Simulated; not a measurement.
# Sr_Al (+1) in a 54-atom cell of AlN (F-43m), part 2 of 2

One charge state (+1) of a substitutional impurity in AlN (F-43m), run in a cell of 54 host atoms with 1 Al taken out and 1 Sr put in.

Plane-wave PAW DFT, r2SCAN; relaxation and single points of a defect supercell at fixed charge in a uniform background.

So far: The structure; Geometry, r2SCAN.

### Step 3. Single point

Level of this step: plane-wave PAW DFT, r2SCAN; single point of a charged defect supercell on the structure relaxed with r2SCAN; PAW set soft_1.

Defect states can disperse in a cell of this size, so the energy is taken again at a 2×2×2 shifted mesh, on the relaxed structure. This run also reports how far each state near the gap is spread.

The sampling is now a 2×2×2 shifted mesh.

qp1.point/input.yaml reads:

```yaml
crystal:
  checkpoint: "../qp1.relax_smeared.run"
  host: checkpoint
total_charge: 1
basis:
  ecutwfc: 500
  xc_grid: 2
hamiltonian:
  xc: r2scan
  pseudopotentials: { kind: paw, paw: { folder: soft_1 } }
kpoints:
  mp_grid: { grid: [2, 2, 2], shift: [0.5, 0.5, 0.5] }
scf:
  occupations: { method: fermi_dirac, width: 0.01 }
  max_iter: 80
output:
  forces: true
  eigenvalues: true
  charged_corrections:
    epsilon: 4.64
    static_epsilon: 8.51
    defect_position: [0.333333, 0.666667, 0.666667]
  eigenstates: { localisation: true }
  populations: true
  band_densities: [{ bands: [v1, v1] }, { bands: [c1, c1] }]
  write_density: true
  write_potential: true
  volumetric_format: npy
checkpoint:
  read: "../qp1.relax_smeared.run"
  write: "../qp1.point.run"
  compress: false
  write_wavefunctions: false
  write_every: 100000
```

Run with:

```sh
dft run input.yaml --threads 4 --pin off --max-ram 7536MiB --backend cpu --events-out ev --progress --plain --runs-dir out
```

Numbers of over 12 decimals in the logs are rounded to 6 here.

What it wrote:

```text
[...]
crystal.checkpoint: the structure is that of <dir>, a `relax` run, at its step 12: its result, under r2scan at a charge of 1 e; 54 atoms read, 0 with a starting moment; crystal.structure_sha256 for this input is
[...]
Crystal: 54 atoms, lattice volume = 563.102 Å³
Basis set: ecut = 500 eV, 14331 PW (Γ), exchange–correlation on 144×144×144 points (8 copies of the dense FFT grid, shifted against one another)
Bands: 165, of which v1, the nominal top of the filled ones, is band 111 counted from 1 (110 counted from 0)
Symmetry: 1 space group operations
[...]
k-points: 4 of 8 (time reversal used)
[...]
Stability of the state it starts from, as read at its close in the unpolarized treatment: not read negative (Ritz values of 1 − χ₀K, real part plus size of imaginary part, from 0.98 to 1.2, by its mixing steps under no symmetry)
[...]
SCF iter  14: F=-28083.074012 eV  HF=-28083.074012 eV  |F-HF|=3.31e-8  |Δ(HF+E_count)|=   3.89e-9  Δρ=2.52e-6  dr2=4.34e-8  dr2_τ=3.50e-9  ethr=4.50e-11  ⟨swp⟩=21.8  Hψ=6438  notcnv=0
SCF 1 converged in 14 iterations: F = -28083.074012 eV  dr2 = 4.34e-8
[...]
SCF converged after 14 iterations
Free energy (F): -28083.074012 eV
[...]
Internal energy: -28083.072108 eV  (E = F + TS)
E sigma→0 (E₀):  -28083.073060 eV
Entropy (-TS):   -0.001903 eV (-0.035 meV/atom)
Fermi energy:    7.668278 eV
[...]
--- Forces (eV/Å), atoms counted from 1 ---
  atom   1  Al     0.02573689    -0.00164627     0.05875186
  atom   2  N     -0.05575736    -0.00601313    -0.06760640
  [... 15 atoms left out ...]
  atom  18  N     -0.34000273     0.36615139    -0.65822807
  [... 2 atoms left out ...]
  atom  21  Al     0.27695261    -0.08566521     0.13471233
  [... 1 atom left out ...]
  atom  23  Al     0.20021189    -0.19275801     0.13521054
  [... 6 atoms left out ...]
  atom  30  N      0.37585815    -0.34236365    -0.65281793
  atom  31  Al     0.17871043     0.17507115    -0.19844249
  [... 2 atoms left out ...]
  atom  34  N     -0.11065656    -0.08977865     0.20141779
  atom  35  Sr     0.03355299     0.02217905     0.63564646
  atom  36  N     -0.01801509    -0.02880066     0.17076796
  [... 14 atoms left out ...]
  atom  51  Al    -0.09225409     0.27309421     0.12299656
  [... 1 atom left out ...]
  atom  53  Al    -0.19949624     0.19823764     0.14171930
  [... 1 atom left out ...]
  max |Σ_I F_I| component: 2.69e-2 eV/Å
--- Charged-cell corrections in eV (Makov–Payne, q = +1.000 e, ε = 4.640 of the electrons, 8.510 with the ions) ---
[...]
E_corr1          = +0.542727  (monopole, q²α_M/2εL)
  F Makov-Payne    = n/a  (the rows are of the electrons' constant alone; dft place-levels tells what screens the charge)
[...]
--- Band table (eV) ---
[...]
[... further k-points left out ...]
--- Löwdin populations: 54 sites ---
  site symbol       q [e]
     0     Al      1.8734
     1      N      6.0375
  [... 15 atoms left out ...]
    17      N      5.9272
  [... 2 atoms left out ...]
    20     Al      1.9027
  [... 1 atom left out ...]
    22     Al      1.9024
  [... 6 atoms left out ...]
    29      N      5.9259
    30     Al      1.9106
  [... 2 atoms left out ...]
    33      N      6.1331
    34     Sr      8.0113
    35      N      6.1257
  [... 14 atoms left out ...]
    50     Al      1.9028
  [... 1 atom left out ...]
    52     Al      1.9024
  [... 1 atom left out ...]
  spilling = 0.008719 (of n_electrons = 222.000000)
--- Band densities, each state counted as filled ---
  window                                       electrons  max residual (eV)  cut levels
  bands: [v1, v1]                               2.000000             3.4e-9           0
  bands: [c1, c1]                               2.000000             9.9e-5           0
```

It took 47 s on 4 threads of Arm Neoverse V2, shared host; peak memory 2.5 GiB.

Under r2SCAN at a 2×2×2 shifted mesh the largest force component on this structure is 0.66 eV/Å, so it isn't at rest in these settings.

States next to the filling edge at the first k-point, on the run's own zero (eigenstates.tsv). The participation number counts the atoms that a state is spread over, of 54; bands count from 0.

| spin | band | energy (eV) | occupation | participation | largest share on | share |
| --- | --- | --- | --- | --- | --- | --- |
| both | 105 | 6.674 | 2.00 | 24.2 | N40 | 0.08 |
| both | 106 | 6.716 | 2.00 | 27.9 | N40 | 0.06 |
| both | 107 | 6.880 | 2.00 | 21.7 | N38 | 0.08 |
| both | 108 | 6.935 | 2.00 | 25.2 | N52 | 0.08 |
| both | 109 | 7.278 | 2.00 | 7.4 | N36 | 0.31 |
| both | 110 | 7.403 | 2.00 | 5.2 | N34 | 0.35 |
| both | 111 | 8.177 | 0.00 | 4.8 | N30 | 0.29 |
| both | 112 | 12.036 | 0.00 | 42.9 | Al47 | 0.05 |
| both | 113 | 12.167 | 0.00 | 48.2 | Sr35 | 0.04 |
| both | 114 | 12.195 | 0.00 | 46.3 | Al9 | 0.04 |
| both | 115 | 12.304 | 0.00 | 51.4 | Sr35 | 0.03 |

Under r2SCAN at the first k-point of a 2×2×2 shifted mesh, the highest filled state is spread over 5 of 54 atoms, and the lowest empty one, 0.77 eV above it, is spread over 5 of 54 atoms.

Löwdin populations of the atoms near the centre, and their excess over far atoms of the same element, which can also hold differences between inequivalent host sites (the log counts sites from 0):

| atom | distance from the centre (Å) | electrons | excess |
| --- | --- | --- | --- |
| Sr35 | 0.47 | 8.011 | - |
| N34 | 2.01 | 6.133 | 0.102 |
| N36 | 2.02 | 6.126 | 0.095 |
| N30 | 2.43 | 5.926 | -0.105 |
| N18 | 2.43 | 5.927 | -0.104 |
| Al53 | 3.05 | 1.902 | 0.031 |
| Al23 | 3.05 | 1.902 | 0.030 |
| Al51 | 3.05 | 1.903 | 0.031 |

Smooth density of the highest filled band in the ac plane at fractional y = 0.667, through the centre, with atoms of Al and Sr within 0.45 Å of it.

Values in Å⁻³, 13 rows by 16 columns, each cell a mean:
```
0.001 0.001 0.000 0.000 0.000 0.000 0.002 0.002 0.001 0.001 0.000 0.000 0.001 0.001 0.001 0.000
0.004 0.008 0.003 0.001 0.002 0.005 0.004 0.010 0.006 0.001 0.001 0.001 0.002 0.001 0.000 0.001
0.005 0.020 0.011 0.009 0.007 0.015 0.041 0.019 0.009 0.004 0.002 0.005 0.003 0.005 0.002 0.001
0.002 0.010 0.011 0.008 0.015 0.010 0.035 0.045 0.009 0.002 0.001 0.004 0.004 0.002 0.002 0.000
0.000 0.002 0.003 0.008 0.015 0.009 0.006 0.010 0.008 0.002 0.000 0.001 0.001 0.001 0.001 0.000
0.000 0.000 0.000 0.001 0.003 0.015 0.027 0.013 0.003 0.001 0.000 0.000 0.000 0.000 0.000 0.000
0.000 0.000 0.000 0.000 0.002 0.017 0.066 0.058 0.014 0.002 0.000 0.001 0.001 0.000 0.000 0.000
0.000 0.000 0.000 0.000 0.000 0.001 0.010 0.019 0.006 0.002 0.000 0.001 0.001 0.000 0.000 0.000
0.000 0.000 0.000 0.000 0.000 0.000 0.004 0.014 0.014 0.005 0.000 0.000 0.000 0.000 0.000 0.000
0.000 0.000 0.000 0.000 0.000 0.003 0.004 0.003 0.005 0.003 0.001 0.003 0.002 0.000 0.000 0.000
0.000 0.000 0.000 0.000 0.000 0.002 0.011 0.011 0.002 0.000 0.002 0.008 0.005 0.001 0.000 0.000
0.000 0.000 0.000 0.000 0.000 0.003 0.007 0.007 0.003 0.001 0.001 0.002 0.003 0.003 0.001 0.000
0.000 0.000 0.000 0.000 0.000 0.001 0.008 0.011 0.004 0.001 0.000 0.000 0.002 0.005 0.003 0.000
```
Columns run along a (9.3 Å), rows up along c (9.3 Å). Atoms in or near the plane, at fractional coordinates: Al at (0.98, 0.01), Al at (0.00, 0.33), Al at (0.98, 0.66), Al at (0.33, 0.00), Al at (0.33, 0.33), Sr at (0.30, 0.70), Al at (0.66, 0.00), Al at (0.66, 0.34), Al at (0.66, 0.67).

Smooth density of the lowest empty band in the ac plane at fractional y = 0.667, through the centre, with atoms of Al and Sr within 0.45 Å of it.

Ten steps, logarithmic in the rise over the least value, from '0' (0.000 Å⁻³) to '9' (0.065 Å⁻³), each cell a mean:
```
02200000000110000001110000
13431011101221001101100122
25653112331232102211210233
36774123455333212432331234
37886244467644312454453123
26886487457763321455455312
15786599545664210244334410
03565389755543210023213320
01343267556432110001100110
00112124345431100000000000
00000013455432100000000000
01110013466642100000000000
00111002357763100000000000
00001000234553100000000000
00000000000233210000000000
00000000001233320000000000
00000000001233210000000000
00000000000122111332000000
00000000000000002454200000
00000000011000002455200000
00000000012210001344322100
00110000011211000122454310
00111000000110000001355420
00000000000000000001233210
```
Columns run along a (9.3 Å), rows up along c (9.3 Å). Atoms in or near the plane, at fractional coordinates: Al at (0.98, 0.01), Al at (0.00, 0.33), Al at (0.98, 0.66), Al at (0.33, 0.00), Al at (0.33, 0.33), Sr at (0.30, 0.70), Al at (0.66, 0.00), Al at (0.66, 0.34), Al at (0.66, 0.67).

Valence density in the ac plane at fractional y = 0.667, through the centre, with atoms of Al and Sr within 0.45 Å of it. It is the smooth field of the valence electrons, not physical close to the nuclei.

Ten even steps from '0' (0.1 e/Å³) to '9' (2.5 e/Å³), each cell a mean:
```
00000000000000000000000000
00000000000000000000000000
11000000011100000111100000
11100000012321000123210000
11111232112442100124421000
11112587411343100023532000
00001699841122100012332100
00000389972001100000111000
00000148973000000000000000
00000002442000000000000000
11100000111000000011100000
12220000011110000122210000
12432000013321000124421000
12343100013442100013442100
01222100001333100001332100
00011100000111100000111100
00000000000000000000000000
00000000000000000000000000
11100000011100000111100000
12210000013310000123210000
12432000024531000124421000
12443100013543100023532100
01232100001232100002222100
00011100000111100000111000
```
Columns run along a (9.3 Å), rows up along c (9.3 Å). Atoms in or near the plane, at fractional coordinates: Al at (0.98, 0.01), Al at (0.00, 0.33), Al at (0.98, 0.66), Al at (0.33, 0.00), Al at (0.33, 0.33), Sr at (0.30, 0.70), Al at (0.66, 0.00), Al at (0.66, 0.34), Al at (0.66, 0.67).

From the caveats of place-levels on the r2SCAN run of this state at a 2×2×2 shifted mesh, each cut to its opening words:

- charge +1: it parts from the run at its places by a charge that spreads by about 1.7 Å along one vector (1.3 Å or more is wide), by its potential at epsilon 4.64, taken [...]
- charge +1: the host's ions (past the first shell or, of a walk that freed a part, those that it held) aren't shown at rest: they stand up to 0.180 Å off their sites, 2.20 [...]
- charge +1: its sublattices stand up to 0.0035 Å off the host's, which by the two runs' forces adds about +0.01 eV to its energy against the host's, and moves the band [...]

### Step 4. Results

| Item | Value |
| --- | --- |
| charge | +1 |
| total moment | none, the run has no spin polarisation |
| energy over the lowest state of this charge, uncorrected | 0.70 eV |
| energy gained in the first finished relaxation of this state as set up | 8.29 eV, from the randomly displaced start |
| largest displacement from the ideal sites | 0.55 Å |
| neighbours of Sr35 | N 2.22, N 2.22, N 2.31, N 2.32, Al 2.92, Al 2.92, Al 2.93, Al 2.93 Å |
| correction by place-levels, image charge and alignment (r2SCAN) | 0.54 eV |
| move of Sr35 off its site | 0.47 Å |
| highest filled state at the first k-point | spread over 5 of 54 atoms |
| lowest empty state at the first k-point | 0.77 eV above it, spread over 5 of 54 atoms |

In words: At charge +1 the cell relaxes by 8.29 eV from its start (a figure that depends in part on that start) in its first finished relaxation; after the last one (r2SCAN) atoms stand up to 0.55 Å from the ideal sites; at the first k-point the highest filled state is spread over 5 of 54 atoms and the lowest empty one lies 0.77 eV above it. place-levels (r2SCAN) holds charge +1 at 2 μB (lowest) and 0 μB (0.66 eV over the lowest), and puts (+1/0) at 0.78 eV above the valence top, with a gap of 3.92 eV. Another run of this charge, with another spin or start, lies 0.70 eV lower under r2SCAN at a 2×2×2 shifted mesh, so this is not the ground state. The energy fell by 8.295 eV from the randomly displaced start; against the sites as typed, N30 ends farthest off, by 0.55 Å, once the mean shift is taken out. Fixed occupations did not converge here, and a width of 0.01 eV did. Limits: r2SCAN makes the gap too small and tends to spread out bound carriers; force components of up to 0.66 eV/Å remain in a run at the final settings.

[Logs are printed without paths, hosts, clocks, repeated set-up lines and the standing remarks that a program may print on its own settings, such as how far it seeks lower states.]

[Hosts, paths, dates, database ids (printed as entryN), source tags and the programs' standing remarks are cut or masked in the printed files.]

[A defect's name tells the site on which it was built; relaxed atoms can leave that site.]

[For some hosts the program warned that the k-mesh of the response run may be too coarse for force constants and the static dielectric constant; such warnings are not shown here.]
